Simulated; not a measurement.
# Sc (P6_3/mmc): ballistic conductance, part 2 of 3

Is Sc (P6_3/mmc) a good ballistic conductor?

unnamed code; plane-wave DFT, PBE, PAW files; ballistic transport by layer matching (Landauer), zero bias.

So far, lead conductance per cell (G₀): step 3 (current along the normal of (001)) 1.42.

**4. Current along the normal of (100)**

The cell is set up so that its first two vectors span the (100) plane. A perfect crystal passes every channel, so the count of right-moving states at the Fermi level is the result.

System of this step: Sc. The structure is hexagonal, space group P6_3/mmc (No. 194). The conventional cell has a = 3.309 Å, b = 3.309 Å, c = 5.268 Å, α = 90.00°, β = 90.00°, γ = 120.00°. Nearest to Sc lie 12 Sc at 3.25 to 3.31 Å. built on the (1 0 0) plane.

The input, input.yaml:

```yaml
crystal:
  lattice:
    - [3.3088, 0.0, 0.0]
    - [0.0, 5.268, 0.0]
    - [0.0, 0.0, 5.7310097121]
  atoms:
    - { symbol: Sc, position: [0.5, 0.75, 0.1666666667] }
    - { symbol: Sc, position: [0.0, 0.25, 0.3333333333] }
    - { symbol: Sc, position: [0.0, 0.75, 0.6666666667] }
    - { symbol: Sc, position: [0.5, 0.25, 0.8333333333] }
hamiltonian:
  xc: pbe
scf:
  occupations: { method: fermi_dirac, width: 0.05 }
kpoints:
  mp_grid: { grid: [12, 8, 7] }
output:
  transmission:
    leads: [[0, 0]]
    kmesh: [26, 16]
    e_range: [-0.27, 0.27]
    de: 0.036
```

Launch:

```bash
$ dft run input.yaml --threads 8 --pin off --max-ram 14336MiB --backend cpu --events-out ev --progress --plain --runs-dir out
```

Numbers of over 12 decimals in the logs are rounded to 6 here.

The log of the run:

```text
[...]
Crystal: 4 atoms, lattice volume = 99.896 Å³
Basis set: ecut = 420 eV, 1941 PW (Γ)
Bands: 27, of which v1, the nominal top of the filled ones, is band 22 counted from 1 (21 counted from 0)
Symmetry: 16 space group operations
[...]
k-points: 140 of 672
[...]
SCF iter   1: F=—  HF=-8543.260408 eV  |F-HF|=—  |Δ(HF+E_count)|=         —  Δρ=1.86e-3  dr2=3.27e-3  ethr=1.77e-3  ⟨swp⟩=5.4  Hψ=15721  notcnv=0
[...]
SCF iter   6: F=-8543.259313 eV  HF=-8543.259313 eV  |F-HF|=4.60e-9  |Δ(HF+E_count)|=   2.11e-8  Δρ=4.90e-6  dr2=2.41e-8  ethr=2.27e-10  ⟨swp⟩=3.0  Hψ=9710  notcnv=0
SCF 1 converged in 6 iterations: F = -8543.259313 eV  dr2 = 2.41e-8
[...]
transmission: 104 of 1008 steps passed
transmission: 208 of 1008 steps passed
[...]
transmission: 1008 of 1008 steps passed
SCF converged after 6 iterations
Free energy (F): -8543.259313 eV
[...]
Internal energy: -8543.188696 eV  (E = F + TS)
E sigma→0 (E₀):  -8543.224005 eV
Entropy (-TS):   -0.070617 eV (-17.654 meV/atom)
Fermi energy:    9.110564 eV
[...]
--- Band table (eV; the first three rows and the last of 140) ---
  k-point 0: bands = [... 18 lower, 7.5265, 8.0766, 8.4311, 8.8138, 9.5325, 10.3175, 10.5156, 10.7039, ... 1 higher]
  k-point 1: bands = [... 18 lower, 7.5500, 8.2967, 8.4676, 8.9033, 9.4461, 10.3638, 10.4848, 10.5521, ... 1 higher]
  k-point 2: bands = [... 18 lower, 7.8146, 8.4850, 8.5763, 9.1192, 9.2340, 10.1390, 10.4957, 10.6177, ... 1 higher]
  k-point 139: bands = [... 18 lower, 7.6691, 7.6691, 9.1605, 9.1605, 9.1605, 9.1605, 10.3040, 10.3040, ... 1 higher]
--- Transmission ---
  basis      : 155 plane waves across, 8 finite elements along
  points     : 126, standing for a mesh of 26 x 16
[...]
crystal 0  : Sc4, at the sites [0, 0], period 5.7310 Å: whole cells are its period
[...]
filled         : 2.8 meV under the level at which it is neutral
    channels       : 1.442308e0 a spin
[...]
slowest decay  : 0.0596 /Å at (0.4231, 0.1875)
```

Elapsed: 4 min, on 8 threads of Arm Neoverse V1, shared host; peak memory 0.85 GiB; 23 min of CPU time.

Numbers from this step:

| Quantity | Value |
| --- | --- |
| free energy | -8543.2593 eV |
| energy at zero smearing | -8543.2240 eV |
| Fermi energy | 9.111 eV |
| cell area | 17.43 Å² |
| ballistic conductance of the lead | 6.25e14 S/m² |
| estimated errors of the lead's conductance | 0, 4.2, 0.2 % (band edges, k-mesh, distance from neutral) |
| lead conductance per cell | 1.407 G₀ |

Per spin. Table of open channels, zone mean, lead by energy, zero at the Fermi level:

```
energy (eV)  open channels, zone mean, lead
     -0.270                            1.03
     -0.234                            1.08
     -0.198                            1.29
     -0.162                            1.29
     -0.126                            1.24
     -0.090                            1.34
     -0.054                            1.45
     -0.018                            1.34
      0.018                            1.44
      0.054                            1.50
      0.090                            1.54
      0.126                            1.50
      0.162                            1.47
      0.198                            1.23
      0.234                            1.15
      0.270                            1.15
```

Open channels over k1 and k2. At -0.0180 eV from the Fermi level (the log's summary may quote the solved energy on the other side of it).

Ten even steps from '0' (0.00) to '9' (4.00):
```
00225520000000000000255220
57755552552555552552555577
57222559555555555559552227
05222225555555555555222225
00522222555555555552222250
00022222555555555552222200
00022222555555555552222200
00022222555555555552222200
00022222555555555552222200
00022222555555555552222200
00522222555555555552222250
05222225555555555555222225
57222559555555555559552227
57755552552555552552555577
00225520000000000000255220
00005500000000000000055000
```
Columns: k1 (b1) from -0.5 to 0.462; rows upwards: k2 (b2) from -0.5 to 0.438.

K parallel (0, 0); listed up to 1.5 Å⁻¹. The Im kz of the slowest decaying states by energy, zero at the Fermi level:

```
energy (eV)  decay 1 (Å⁻¹)  decay 2 (Å⁻¹)  decay 3 (Å⁻¹)  decay 4 (Å⁻¹)
     -0.270          0.211          0.586          0.715          0.753
     -0.234          0.218          0.580          0.708          0.746
     -0.198          0.224          0.574          0.702          0.739
     -0.162          0.230          0.568          0.695          0.732
     -0.126          0.235          0.562          0.689          0.725
     -0.090          0.240          0.556          0.682          0.717
     -0.054          0.245          0.551          0.675          0.710
     -0.018          0.249          0.545          0.668          0.702
      0.018          0.252          0.540          0.661          0.694
      0.054          0.256          0.535          0.654          0.686
      0.090          0.259          0.531          0.647          0.677
      0.126          0.262          0.526           0.64          0.668
      0.162          0.265          0.522          0.633          0.659
      0.198          0.268          0.518          0.625          0.650
      0.234          0.270          0.514          0.618          0.641
      0.270          0.273          0.510          0.610          0.631
```

The ballistic conductance of the lead is 6.3e14 S/m², 46 % under the 1.2e15 S/m² of the last finished run.

**5. Sums over the Fermi surface**

This step: plane-wave DFT, PBE, PAW files; ballistic transport by layer matching (Landauer), zero bias; Drude sums at 300 K from the states by energy.

This step gave:

- neutral level: 0.003176 eV from the run's Fermi level
- DOS at the Fermi level: 4.404 states/eV a cell
- DOS at the Fermi level per atom: 2.202 states/eV an atom
- plasma energies: 2.968, 2.968, 4.720 eV
- r.m.s. Fermi speed: 240253 m/s
- resistivity × relaxation time, principal values: 2.20e-21, 5.55e-21, 5.55e-21 Ω m s
- resistivity × relaxation time: 3.68e-21 Ω m s

Conductivity over relaxation time, 300 K, Cartesian axes of the cell (S/(m s)):

```
180038000000000000000                  1551                     0
                 1551 180038000000000000000                 -3613
                    0                 -3613 455368999999999967232
```

Table of density of states, thermal kernel of 300 K by energy, zero at the neutral level; read off at these points:

```
energy (eV)  density of states, thermal kernel of 300 K (states/eV a cell)
      -1.50                                                           1.75
      -1.40                                                           1.72
      -1.30                                                           1.72
      -1.20                                                           1.76
      -1.10                                                           1.87
      -1.00                                                           2.04
      -0.90                                                           2.06
      -0.80                                                           2.06
      -0.65                                                           2.54
      -0.55                                                           2.99
      -0.45                                                           2.97
      -0.35                                                           3.54
      -0.25                                                           4.01
      -0.15                                                           3.96
      -0.05                                                           4.15
       0.00                                                           4.40
       0.05                                                           4.73
       0.10                                                           4.84
       0.15                                                           4.38
       0.25                                                           2.64
       0.35                                                           2.10
       0.45                                                           1.76
       0.55                                                           1.64
       0.65                                                           1.71
       0.80                                                           2.21
       0.90                                                           3.14
       1.00                                                           4.77
       1.10                                                           5.82
       1.20                                                           5.99
       1.30                                                           4.81
       1.40                                                           4.71
       1.50                                                           3.96
```

Table of squared plasma energy by chemical potential, zero at the neutral level:

```
chemical potential (eV)  xx = yy (eV²)  zz (eV²)
                  -1.50           20.9      24.7
                  -1.40           19.4      24.1
                  -1.35           18.6      23.7
                  -1.25           17.3      22.7
                  -1.20           16.6      22.0
                  -1.10           15.3      20.4
                  -1.00           14.4      18.2
                  -0.95           14.0      16.9
                  -0.85           12.5      14.0
                  -0.75           10.4      10.7
                  -0.70           9.11      8.93
                  -0.60           6.53      6.44
                  -0.55           5.21      6.01
                  -0.45           3.48      6.88
                  -0.35           4.02      10.8
                  -0.30           4.70      13.2
                  -0.20           6.48      18.0
                  -0.10           7.98      21.4
                  -0.05           8.47      22.3
                   0.00           8.81      22.3
                   0.05           9.06      21.0
                   0.10           9.18      18.1
                   0.20           8.96      10.9
                   0.30           9.20      9.84
                   0.35           9.35      10.0
                   0.45           9.63      10.4
                   0.55           10.1      10.8
                   0.60           10.3      11.0
                   0.70           10.8      11.4
                   0.75           11.1      11.6
                   0.85           11.6      12.1
                   0.95           12.8      13.1
                   1.00           13.7      13.9
                   1.10           14.5      16.9
                   1.20           13.0      19.1
                   1.25           11.5      19.2
                   1.35           8.74      17.0
                   1.40           7.79      14.9
                   1.50           5.39      8.23
```

The last column is rho x lambda for a spherical Fermi surface alone. Sharvin, by row:

```
   run  G per area (S/m²)  0.75 / (G per area) (Ω m²)
hkl001            1.16e15                    6.48e-16
hkl100            6.25e14                    1.20e-15
```

**6. Transmission mesh of span 20 Å**

This rung of the mesh ladder takes 8×8 points.

This step: plane-wave DFT, PBE, PAW files; ballistic transport by layer matching (Landauer), zero bias.

System of this step: Sc. The structure is hexagonal, space group P6_3/mmc (No. 194). Conventional cell: a = 3.309 Å, b = 3.309 Å, c = 5.268 Å, α = 90.00°, β = 90.00°, γ = 120.00°. Nearest to Sc lie 12 Sc at 3.25 to 3.31 Å. built on the (0 0 1) plane.

The input, input.yaml:

```yaml
crystal:
  lattice:
    - [3.3088, 0.0, 0.0]
    - [-1.6544, 2.865504856, 0.0]
    - [0.0, 0.0, 5.268]
  atoms:
    - { symbol: Sc, position: [0.6666666667, 0.3333333333, 0.25] }
    - { symbol: Sc, position: [0.3333333333, 0.6666666667, 0.75] }
hamiltonian:
  xc: pbe
scf:
  occupations: { method: fermi_dirac, width: 0.05 }
kpoints:
  mp_grid: { grid: [14, 14, 8] }
output:
  transmission: { leads: [[0, 0]], kmesh: [8, 8], e_range: [-0.27, 0.27], de: 0.036 }
```

The log of the run:

```text
[...]
Crystal: 2 atoms, lattice volume = 49.948 Å³
Basis set: ecut = 420 eV, 977 PW (Γ)
Bands: 15, of which v1, the nominal top of the filled ones, is band 11 counted from 1 (10 counted from 0)
Symmetry: 24 space group operations
[...]
k-points: 120 of 1568
[...]
SCF iter   1: F=—  HF=-4271.630132 eV  |F-HF|=—  |Δ(HF+E_count)|=         —  Δρ=1.94e-3  dr2=1.82e-3  ethr=1.77e-3  ⟨swp⟩=3.3  Hψ=7535  notcnv=0
[...]
SCF iter   6: F=-4271.629498 eV  HF=-4271.629498 eV  |F-HF|=8.55e-11  |Δ(HF+E_count)|=   1.48e-9  Δρ=6.95e-7  dr2=1.57e-10  ethr=3.27e-11  ⟨swp⟩=1.0  Hψ=5418  notcnv=0
SCF 1 converged in 6 iterations: F = -4271.629498 eV  dr2 = 1.57e-10
[...]
transmission: 7 of 70 steps passed
transmission: 14 of 70 steps passed
[...]
transmission: 70 of 70 steps passed
SCF converged after 6 iterations
Free energy (F): -4271.629498 eV
[...]
Internal energy: -4271.594229 eV  (E = F + TS)
E sigma→0 (E₀):  -4271.611864 eV
Entropy (-TS):   -0.035268 eV (-17.634 meV/atom)
Fermi energy:    9.109941 eV
[...]
--- Band table (eV; the first three rows and the last of 120) ---
  k-point 0: bands = [... 7 lower, -18.7503, 4.0079, 7.4545, 9.5326, 10.7035, 10.7035, 10.8221, 11.1127]
  k-point 1: bands = [... 7 lower, -18.7659, 4.1092, 7.2896, 9.5199, 10.6608, 10.6608, 10.7554, 11.0563]
  k-point 2: bands = [... 7 lower, -18.7755, 4.4064, 6.8227, 9.5634, 10.5680, 10.5984, 10.5984, 10.9198]
  k-point 119: bands = [... 7 lower, -18.8209, 8.5736, 8.5736, 9.1281, 9.1281, 9.3653, 9.3653, 11.4332]
--- Transmission ---
  basis      : 85 plane waves across, 7 finite elements along
  points     : 10, standing for a mesh of 8 x 8
[...]
crystal 0  : Sc2, at the sites [0, 0], period 5.2680 Å: whole cells are its period
[...]
filled         : 9.3 meV under the level at which it is neutral
    channels       : 1.406250e0 a spin
[...]
slowest decay  : 0.2119 /Å at (0.1250, 0.0000)
```

It took 5.2 s on 8 threads; peak memory 0.43 GiB.

The run finished with changed settings (output.transmission.kmesh = [8, 8]); it serves as a test.

**7. Transmission mesh of span 40 Å**

This rung of the mesh ladder takes 14×14 points.

input.yaml: that of step 6 with these lines changed.

```diff
@@ -15,2 +15,6 @@
 output:
-  transmission: { leads: [[0, 0]], kmesh: [8, 8], e_range: [-0.27, 0.27], de: 0.036 }
+  transmission:
+    leads: [[0, 0]]
+    kmesh: [14, 14]
+    e_range: [-0.27, 0.27]
+    de: 0.036
```

The log of the run:

```text
[...]
Crystal: 2 atoms, lattice volume = 49.948 Å³
Basis set: ecut = 420 eV, 977 PW (Γ)
Bands: 15, of which v1, the nominal top of the filled ones, is band 11 counted from 1 (10 counted from 0)
Symmetry: 24 space group operations
[...]
k-points: 120 of 1568
[...]
SCF iter   1: F=—  HF=-4271.630132 eV  |F-HF|=—  |Δ(HF+E_count)|=         —  Δρ=1.94e-3  dr2=1.82e-3  ethr=1.77e-3  ⟨swp⟩=3.3  Hψ=7535  notcnv=0
[...]
SCF iter   6: F=-4271.629498 eV  HF=-4271.629498 eV  |F-HF|=8.55e-11  |Δ(HF+E_count)|=   1.48e-9  Δρ=6.95e-7  dr2=1.57e-10  ethr=3.27e-11  ⟨swp⟩=1.0  Hψ=5418  notcnv=0
SCF 1 converged in 6 iterations: F = -4271.629498 eV  dr2 = 1.57e-10
[...]
transmission: 21 of 168 steps passed
transmission: 35 of 168 steps passed
[...]
transmission: 168 of 168 steps passed
SCF converged after 6 iterations
Free energy (F): -4271.629498 eV
[...]
Internal energy: -4271.594229 eV  (E = F + TS)
E sigma→0 (E₀):  -4271.611864 eV
Entropy (-TS):   -0.035268 eV (-17.634 meV/atom)
Fermi energy:    9.109941 eV
[...]
--- Band table (eV; the first three rows and the last of 120) ---
  k-point 0: bands = [... 7 lower, -18.7503, 4.0079, 7.4545, 9.5326, 10.7035, 10.7035, 10.8221, 11.1127]
  k-point 1: bands = [... 7 lower, -18.7659, 4.1092, 7.2896, 9.5199, 10.6608, 10.6608, 10.7554, 11.0563]
  k-point 2: bands = [... 7 lower, -18.7755, 4.4064, 6.8227, 9.5634, 10.5680, 10.5984, 10.5984, 10.9198]
  k-point 119: bands = [... 7 lower, -18.8209, 8.5736, 8.5736, 9.1281, 9.1281, 9.3653, 9.3653, 11.4332]
--- Transmission ---
  basis      : 85 plane waves across, 7 finite elements along
  points     : 24, standing for a mesh of 14 x 14
[...]
crystal 0  : Sc2, at the sites [0, 0], period 5.2680 Å: whole cells are its period
[...]
filled         : 2.1 meV under the level at which it is neutral
    channels       : 1.469388e0 a spin
[...]
slowest decay  : 0.1802 /Å at (0.1429, 0.0000)
```

Wall time 12 s (8 threads); peak memory 0.43 GiB.

The run finished with changed settings (output.transmission.kmesh = [14, 14]); it serves as a test.

[end of part 2 of 3]

[Logs are printed without paths, hosts, clocks, repeated set-up lines and the standing remarks that a program may print on its own settings, such as how far it seeks lower states.]

[Hosts, paths, dates, database ids (printed as entryN), source tags and the programs' standing remarks are cut or masked in the printed files.]
